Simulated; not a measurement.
**Dielectric function and optical constants of HgTe (Coloradoite)**

Aim: the dielectric function of HgTe (Coloradoite), and the optical constants that follow from it. The cell comes from an older database entry, whose edges can differ from later determinations, mostly by under a per cent.

Main program and level: unnamed code; DFT, PBE, plane-wave PAW, default files, scalar-relativistic, independent-particle optical response without local fields.

The database entry behind the starting cell differs from later determinations by our own check (about 0.5 % short), so it need not match the best structure at ambient conditions.

## 1. The structure

Symmetry: F-43m, No. 216, cubic system. The conventional cell has a = 6.429 Å, b = 6.429 Å, c = 6.429 Å, α = 90.00°, β = 90.00°, γ = 90.00°. Hg has 4 Te at 2.78 Å nearest. Nearest to Te lie 4 Hg at 2.78 Å. Farther neighbours and most contacts between anions are not listed.

## 2. Ground state and bands

The self-consistent density comes first; it also tells whether there is a gap, which decides the occupations and the need for a Drude term.

This step: DFT, PBE, plane-wave PAW, default files, scalar-relativistic, ground state.

The input, input.yaml:

```yaml
crystal:
  lattice:
    - [0.0, 3.2145, 3.2145]
    - [3.2145, 0.0, 3.2145]
    - [3.2145, 3.2145, 0.0]
  atoms:
    - { symbol: Hg, position: [0.0, 0.0, 0.0] }
    - { symbol: Te, position: [0.75, 0.75, 0.75] }
kpoints:
  mp_grid: { grid: [6, 6, 6] }
  band_path:
    path:
      - [[0.0, 0.0, 0.0], [0.5, 0.0, 0.5], [0.5, 0.25, 0.75], [0.375, 0.375, 0.75], [0.0, 0.0, 0.0], [0.5, 0.5, 0.5], [0.625, 0.25, 0.625], [0.5, 0.25, 0.75], [0.5, 0.5, 0.5], [0.375, 0.375, 0.75]]
      - [[0.625, 0.25, 0.625], [0.5, 0.0, 0.5]]
    npoints: 6
scf:
  occupations: { method: fermi_dirac, width: 0.05 }
  n_extra_bands: 6
hamiltonian:
  xc: pbe
  pseudopotentials: { kind: paw }
output:
  forces: true
  stress: true
  populations: true
  write_bands: true
  write_density: true
  write_potential: true
  elf: true
  volumetric_format: npy
```

Launch:

```bash
dft run input.yaml --threads 4 --pin off --max-ram 8192MiB --backend cpu --events-out ev --progress --plain --runs-dir out
```

Numbers of over 12 decimals in the logs are rounded to 6 here.

Output:

```text
scf.n_extra_bands = 6 over 18 filled bands (N_el = 36.0): the run solves 24 bands
Engine: dft, x86_64-unknown-linux-gnu
Pseudopotentials: kind: paw
Pseudopotential: Hg, paw, valence charge 20, recommended cutoff 420 eV (normal), Hg.paw
Pseudopotential: Te, paw, valence charge 16, recommended cutoff 420 eV (normal), Te.paw
Functional definition: PBE
  parameter kappa = 0.804
  parameter beta = 0.066725
  exchange = pbe_x(kappa = kappa, mu = beta*pi^2/3)
  correlation = pbe_c(beta = beta)
Crystal: 2 atoms, lattice volume = 66.431 Å³
Basis set: ecut = 420 eV, 1291 PW (Γ), exchange–correlation on 64×64×64 points (8 copies of the dense FFT grid, shifted against one another)
Bands: 24, of which v1, the nominal top of the filled ones, is band 18 counted from 1 (17 counted from 0)
Symmetry: 24 space group operations
Space group: F-43m (ITA 216), of the structure as read, at distance tolerance 4.1e-5 Å
k-points: 16 of 216 (time reversal used)
Non-local potential: Hg, projectors of the file, l = 0: 3, l = 1: 2, l = 2: 2, l = 3: 1
Non-local potential: Te, projectors of the file, l = 0: 2, l = 1: 2, l = 2: 2, l = 3: 2
PAW form: soft (Blöchl's): semilocal exchange-correlation on the pseudo side does not see the compensation charge
PAW one-centre angular grid: Hg, 590 points (default); XC on 64 Gauss nodes
PAW one-centre angular grid: Te, 590 points (default); XC on 64 Gauss nodes
Initial density: superposition of atomic densities (neutral atoms: chi_scale 0, normalization atom), corrected by the library's trained network
Initial wavefunctions: pseudopotential atomic-orbital guess
Functional: x = pbe(κ = 0.804, μ = 0.219515), c = pbe(β = 0.066725)
SCF iter   1: F=—  HF=-20793.646659 eV  |F-HF|=—  |Δ(HF+E_count)|=         —  Δρ=1.03e-3  dr2=1.45e-3  ethr=1.77e-3  ⟨swp⟩=6.1  Hψ=1850  notcnv=0  defer=2
preconditioner: auto → none  [insulator: Δε(μ)=0.699 eV  Ē_g=12.157 eV  σ=0.050 eV  W_gap=0.67  n_scr=14 (ndim 8)  ℏωp=19.3 eV  f_vac=0.179  D(μ)=0.13/eV (n_scr^D=0)  ε∞_Penn≈3.5]
SCF iter   2: F=—  HF=-20793.646480 eV  |F-HF|=—  |Δ(HF+E_count)|=   1.79e-4  Δρ=4.85e-4  dr2=1.75e-4  ethr=4.03e-6  ⟨swp⟩=3.4  Hψ=886  notcnv=0  defer=9
SCF iter   3: F=—  HF=-20793.646562 eV  |F-HF|=—  |Δ(HF+E_count)|=   8.26e-5  Δρ=2.14e-4  dr2=2.78e-5  ethr=4.86e-7  ⟨swp⟩=2.1  Hψ=510  notcnv=0  defer=9
SCF iter   4: F=—  HF=-20793.646607 eV  |F-HF|=—  |Δ(HF+E_count)|=   4.47e-5  Δρ=7.93e-5  dr2=4.20e-6  ethr=7.73e-8  ⟨swp⟩=2.0  Hψ=496  notcnv=0  defer=9
SCF iter   5: F=—  HF=-20793.646621 eV  |F-HF|=—  |Δ(HF+E_count)|=   1.38e-5  Δρ=1.72e-5  dr2=1.67e-7  ethr=1.17e-8  ⟨swp⟩=2.0  Hψ=507  notcnv=0  defer=9
SCF iter   6: F=-20793.646621 eV  HF=-20793.646621 eV  |F-HF|=2.25e-8  |Δ(HF+E_count)|=   8.98e-7  Δρ=2.71e-6  dr2=5.88e-9  ethr=2.78e-10  ⟨swp⟩=14.0  Hψ=2940  notcnv=0
SCF 1 converged in 6 iterations: F = -20793.646621 eV  dr2 = 5.88e-9
  greatest PAW one-centre occupation: 1.000 electrons in one spin orbital (limit 2), on the Hg atom at site 0 (counted from 0), in its partial waves of l = 0
NSCF: frozen V_eff on 62 k-points
SCF converged after 6 iterations
Free energy (F): -20793.646621 eV
Harris-Foulkes:  -20793.646621 eV  (|F-HF|=2.25e-8)
Internal energy: -20793.645672 eV  (E = F + TS)
E sigma→0 (E₀):  -20793.646147 eV
Entropy (-TS):   -0.000949 eV (-0.475 meV/atom)
Fermi energy:    9.044151 eV
--- Per-component energies (eV) ---
  E_band       = -763.951746
  E_kinetic    = 785.097217
  E_local      = -4768.586634  (includes V_loc(G=0)·N_el)
  E_nonlocal   = -237.964821
  E_hartree    = 2322.625494
  E_xc         = -345.116630
  E_vxc        = -367.010383  (∫ρ·V_xc dr)
  E_paw        = -14606.643440  (= ΣΔE_a)
  E_vpaw       = -820.741980  (= ΣTr[D̂ρ^β])
  E_aug_tail   = 0.000753  (compensation charges beyond the density's cutoff)
  E_ewald      = -3943.057611
  E_smearing   = -0.000949  (= −TS)
  E_closure    = 0.000000  (closes the sum)
  Σ components = -20793.646621   (vs F -20793.646621, Δ=0.00e0)
--- Forces (eV/Å), atoms counted from 1 ---
  atom   1  Hg    -0.00000000    -0.00000000     0.00000000
  atom   2  Te     0.00000000    -0.00000000     0.00000000
  max |Σ_I F_I| component: 1.20e-16 eV/Å
--- Stress (GPa, compression-positive) ---
        4.600216      -0.000000      -0.000000
        0.000000       4.600216       0.000000
       -0.000000       0.000000       4.600216
  P = ⅓ Tr σ = 4.6002 GPa (46.002 kbar)
--- Band table (eV; the first three rows and the last of 16) ---
  k-point 0: bands = [... 14 lower, 2.1072, 8.3270, 9.0080, 9.0080, 9.0080, 13.2228, 13.2228, 13.2228, ... 2 higher]
  k-point 1: bands = [... 14 lower, 2.1041, 6.6433, 8.7080, 8.7080, 9.8329, 13.2900, 13.6061, 13.6061, ... 2 higher]
  k-point 2: bands = [... 14 lower, 2.1138, 4.6266, 8.2085, 8.2085, 9.8212, 14.0128, 14.0128, 14.8721, ... 2 higher]
  k-point 15: bands = [... 14 lower, 2.7144, 3.4175, 6.3562, 6.4508, 11.7844, 12.6646, 15.4951, 15.6857, ... 2 higher]
--- Löwdin populations: 2 sites ---
  site symbol       q [e]
     0     Hg     19.0141
     1     Te     16.7374
  spilling = 0.006905 (of n_electrons = 36.000000)
```

Elapsed: 1.1 s, on 4 threads of Intel Xeon 6975P-C (Granite Rapids), shared host; peak memory 0.44 GiB.

Reading the cycles: dr2 is the Hartree energy of the density residual (eV), the measure of convergence; HF is the Harris–Foulkes estimate of the energy, which meets the free energy F at convergence.

This step gave:

| Quantity | Value |
| --- | --- |
| free energy | -20793.6466 eV |
| Fermi energy | 9.044 eV |
| electrons | 36 |
| symmetry operations | 24 |
| pressure | 4.600 GPa |
| volume | 66.43 Å³ |
| gap on the path | 0 eV |

There are states at the Fermi level within the smearing, so the occupations stay smeared and the carriers get a Drude term. The cell is left with a pressure of 4.6 GPa, as it stands unrelaxed at this level.

Electronic bands along the path, in eV, zero at the Fermi level; # counts the bands kept:

```
    point     #6     #7     #8     #9    #10   #11   #12   #13
        Γ  -6.94  -0.72  -0.04  -0.04  -0.04  4.18  4.18  4.18
  halfway  -6.91  -3.44  -1.40  -1.40   1.95  2.92  6.18  6.18
        X  -6.46  -5.55  -2.38  -2.38   1.87  2.42  8.22  8.91
  halfway  -6.37  -5.60  -2.59  -2.53   2.42  3.13  7.12  7.22
        W  -6.29  -5.65  -2.78  -2.66   3.13  4.58  5.26  6.13
  halfway  -6.34  -5.61  -2.95  -2.28   2.69  4.11  6.11  6.59
        K  -6.37  -5.59  -3.03  -1.98   2.21  3.98  7.01  7.18
  halfway  -6.91  -3.81  -1.87  -0.63   1.73  4.50  4.97  5.16
        Γ  -6.94  -0.72  -0.04  -0.04  -0.04  4.18  4.18  4.18
  halfway  -6.94  -3.44  -0.60  -0.60   0.85  4.83  4.83  4.89
        L  -6.62  -5.63  -1.05  -1.05   0.68  5.00  5.00  6.80
  halfway  -6.56  -5.50  -2.38  -1.43   1.93  4.43  5.78  6.65
        U  -6.37  -5.59  -3.03  -1.98   2.21  3.98  7.01  7.18
  halfway  -6.34  -5.61  -2.95  -2.28   2.69  4.11  6.11  6.59
        W  -6.29  -5.65  -2.78  -2.66   3.13  4.58  5.26  6.13
  halfway  -6.54  -5.48  -2.54  -1.62   2.25  4.37  5.58  7.08
        L  -6.62  -5.63  -1.05  -1.05   0.68  5.00  5.00  6.80
  halfway  -6.56  -5.50  -2.38  -1.43   1.93  4.43  5.78  6.65
        K  -6.37  -5.59  -3.03  -1.98   2.21  3.98  7.01  7.18
jump to U  -6.37  -5.59  -3.03  -1.98   2.21  3.98  7.01  7.18
  halfway  -6.41  -5.58  -2.65  -2.27   2.05  2.87  7.59  8.21
        X  -6.46  -5.55  -2.38  -2.38   1.87  2.42  8.22  8.91
```

Valence density in the ac plane of a cell with a along [110], b along [-110] and c along [001] of the cube at fractional y = 0.000, with atoms of Hg and Te within 0.2 Å of it. It is the smooth field of the valence electrons, not physical close to the nuclei.

Values in e/Å³, 9 rows by 16 columns, each cell a mean:
```
 8  2  0  0  0  0  1  6  8  2  0  0  0  0  1  6
 1  0  0  0  0  0  0  0  1  0  0  0  0  0  0  0
 0  0  0  0  0  0  0  0  0  0  0  0  0  0  0  0
 0  0  0  0  0  0  0  0  0  0  0  0  0  0  0  0
 0  0  0  0  0  0  0  0  0  0  0  0  0  0  0  0
 0  0  0  1  2  0  0  0  0  0  0  1  2  0  0  0
 0  0  1  8 11  2  0  0  0  0  1  8 11  2  0  0
 1  0  1  3  4  1  0  1  1  0  1  3  4  1  0  1
11  3  0  0  0  0  1  8 11  3  0  0  0  0  1  8
```

ELF in the ac plane of a cell with a along [110], b along [-110] and c along [001] of the cube at fractional y = 0.000, with atoms of Hg and Te within 0.2 Å of it. It is the smooth field of the valence electrons, not physical close to the nuclei.

Ten even steps from '0' (0.01) to '9' (0.69), each cell a mean:
```
8764322234678865322223568
6654210124566654310013456
4443100013444443200002344
3321000001233322100001223
1110000000111110000000011
0000000000000000000000000
0000000000000000000000000
0000122210000000122221000
0012567652000001467764100
0036888886300015788887410
0158765678510037875578730
1378621268721158741147841
2378500158732258720037852
3358621268533347741147743
5446765676445545775577545
7644788874467754688885457
9753467644579864457754469
```

(Part 1 of 2 ends here.)

[Logs are printed without paths, hosts, clocks, repeated set-up lines and the standing remarks that a program may print on its own settings, such as how far it seeks lower states.]

[Hosts, paths, dates, database ids (printed as entryN), source tags and the programs' standing remarks are cut or masked in the printed files.]
